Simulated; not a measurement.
Two G0W0 runs on SiO2 (I2_12_12_1).

```cif
data_structure
_symmetry_space_group_name_H-M 'P 1'
_symmetry_Int_Tables_number 1
_cell_length_a 8.3512
_cell_length_b 8.3512
_cell_length_c 8.3512
_cell_angle_alpha 151.472
_cell_angle_beta 149.309
_cell_angle_gamma 42.395
_cell_volume 141.63
loop_
_atom_site_label
_atom_site_type_symbol
_atom_site_fract_x
_atom_site_fract_y
_atom_site_fract_z
_atom_site_occupancy
Si1 Si 0.56079 0.81079 0.75000 1
Si2 Si 0.93921 0.68921 0.25000 1
Si3 Si 0.81276 0.06276 0.75000 1
Si4 Si 0.68724 0.43724 0.25000 1
O5 O 0.70023 0.36797 0.81133 1
O6 O 0.05663 0.88890 0.68867 1
O7 O 0.79977 0.61110 0.66773 1
O8 O 0.44337 0.13203 0.83227 1
O9 O 0.25000 0.57920 0.32920 1
O10 O 0.75000 0.92080 0.17080 1
O11 O 0.56295 0.75000 0.31295 1
O12 O 0.93705 0.25000 0.18705 1
```

Geometry: measured cell, ions relaxed with LDA. The runs that relaxed it are not among those shown.

The first (start LDA, 6×6×6 mesh, 776 empty bands, screening to 180 eV, PAW set soft_1 files; 1 × NVIDIA H100 80GB HBM3 (shared by 6 runs) with 3 threads of AMD EPYC 7R13 (Zen 3), shared host) gave, on its mesh: starting gap 5.40 eV, G0W0 gap 8.55 eV, RPA ε∞ (mean) 2.52, 16 min.

Q: The second changes empty bands from 776 to 360 and screening cutoff (eV) from 180.0 to 108. What does it give?

It gave: starting gap 5.40 eV, G0W0 gap 8.37 eV, RPA ε∞ (mean) 2.53, 5.6 min. The G0W0 gap moves by −0.18 eV, +0.00 eV from the start and −0.18 eV from the correction. Σc changes by +0.26 eV at the valence top and +0.08 eV at the conduction bottom, and Σx − Vxc between them by +0.00 eV.

Limits: not at the basis limit.

[Paths, hosts, dates, memory and timing lines, banners, echoed tables and standing remarks are left out of the program output.]

[Logs are printed without paths, hosts, clocks, repeated set-up lines and the standing remarks that a program may print on its own settings, such as how far it seeks lower states.]

[Runs of the session that timed out or met a known fault of the program may be left out.]

[Cells called generated may have been cut or substituted from an entry of the Crystallography Open Database or the Materials Project.]

[Hosts, paths, dates, database ids (printed as entryN), source tags and the programs' standing remarks are cut or masked in the printed files.]
